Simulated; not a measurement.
# GdSi2Pt2: parallel and opposed starts

A self-consistent run ends on one state, which hangs on the start. Several orders of GdSi2Pt2 are therefore started and their energies compared.

Calculated with an electronic-structure code; LDA with U = 6 eV on Gd f; plane-wave spin-polarised DFT, collinear, default PAW files, self-consistent single point.

### Step 1. Starting point

Symmetry: I4/mmm, No. 139, tetragonal system. The conventional cell has a = 4.252 Å, b = 4.252 Å, c = 10.060 Å, α = 90.00°, β = 90.00°, γ = 90.00°. Nearest to Gd lie 8 Si at 3.29 Å and 10 Pt at 3.30 to 3.68 Å. Si has 4 Pt at 2.42 Å and 4 Si at 3.01 Å and 4 Gd at 3.29 Å nearest. Nearest to Pt lie 4 Si at 2.42 Å and 1 Pt at 2.70 Å and 5 Gd at 3.30 to 3.68 Å. Farther neighbours are not listed.

### Step 2. Order 1, typed as ferro +

The first start has every moment pointing the same way.

Contents of input.yaml:

```yaml
crystal:
  lattice:
    - [-2.125877, 2.125877, 5.030157]
    - [2.125877, -2.125877, 5.030157]
    - [2.125877, 2.125877, -5.030157]
  atoms:
    - { symbol: Gd, position: [0.0, 0.0, 0.0], spin: 7.0 }
    - { symbol: Si, position: [0.25, 0.75, 0.5] }
    - { symbol: Si, position: [0.75, 0.25, 0.5] }
    - { symbol: Pt, position: [0.634044, 0.634044, 0.0] }
    - { symbol: Pt, position: [0.365956, 0.365956, 0.0] }
magnetization:
  spin_polarized: true
kpoints:
  mp_grid: { grid: [12, 12, 12] }
hamiltonian:
  xc: lda
  hubbard:
    sites: [{ species: Gd, l: f, u_eff: 6.0 }]
    projectors: ortho-atomic
scf:
  occupations: { method: fermi_dirac, width: 0.15 }
  lower_state_search: "off"
checkpoint:
  write: ground.run
  compress: false
  write_wavefunctions: false
  write_every: 100000
```

Run with:

```console
dft run input.yaml --threads 4 --pin off --max-ram 8192MiB --backend cpu --events-out ev --progress --plain --runs-dir out
```

Planned after this: order 2, typed as antiferro q=(0,0,1/2) +−; start 3: antiferro q=(0,1/2,0) +−; run 4 (antiferro q=(1/2,1/2,1/2) +−); the states side by side. Settings of the main run: cutoff 420 eV, 12×12×12 k-mesh, Fermi-Dirac occupations, smearing width 0.15 eV, search for lower states off, start orbitals atoms, PAW set soft 2.

Before running: what should come out for the largest site moment in that state and net moment a cell in that state?

Of the runs that finished, the antiferromagnetic state from the start «antiferro q=(0,1/2,0) +−» lies lowest, with moments up to 7.10 μB, 0.99 meV a magnetic atom below the next, another antiferromagnetic state. The two lowest states lie so close that the mesh, the functional or spin–orbit coupling could swap them. The moments on Gd change by no more than 1 % between the orders, so they keep their size.

| Item | Value |
| --- | --- |
| lowest state found | antiferromagnetic (started as antiferro q=(0,1/2,0) +−) |
| largest site moment in that state | 7.10 μB |
| net moment a cell in that state | 0 μB |
| next state | antiferromagnetic, 0.992 meV a magnetic atom higher |

These are free energies at a smearing of 0.15 eV; extrapolated to zero width the step to the next state is 1.37 meV a magnetic atom.

Measured cost of this study's runs, whether or not they are used above (SCF, LDA+U, spin-polarised, GdSi2Pt2, cutoff 420 eV), all on 4 threads of Arm Neoverse V1, shared host:

| atoms | k-mesh | wall time |
| --- | --- | --- |
| 5 | 12×12×12 | 45 s |
| 10 | 12×12×6 | 1.7 min |
| 10 | 12×6×12 | 3.1 min |
| 10 | 6×12×12 | 87 s |

[Logs and program files are shortened in this print: banners, set-up blocks, solver, clock and traceback lines can be left out without a mark of their own.]

[Logs are printed without paths, hosts, clocks, repeated set-up lines and the standing remarks that a program may print on its own settings, such as how far it seeks lower states.]

[Hosts, paths, dates, database ids (printed as entryN), source tags and the programs' standing remarks are cut or masked in the printed files.]

[Where a cell is said to come from a database of computed structures, the database is the Materials Project.]
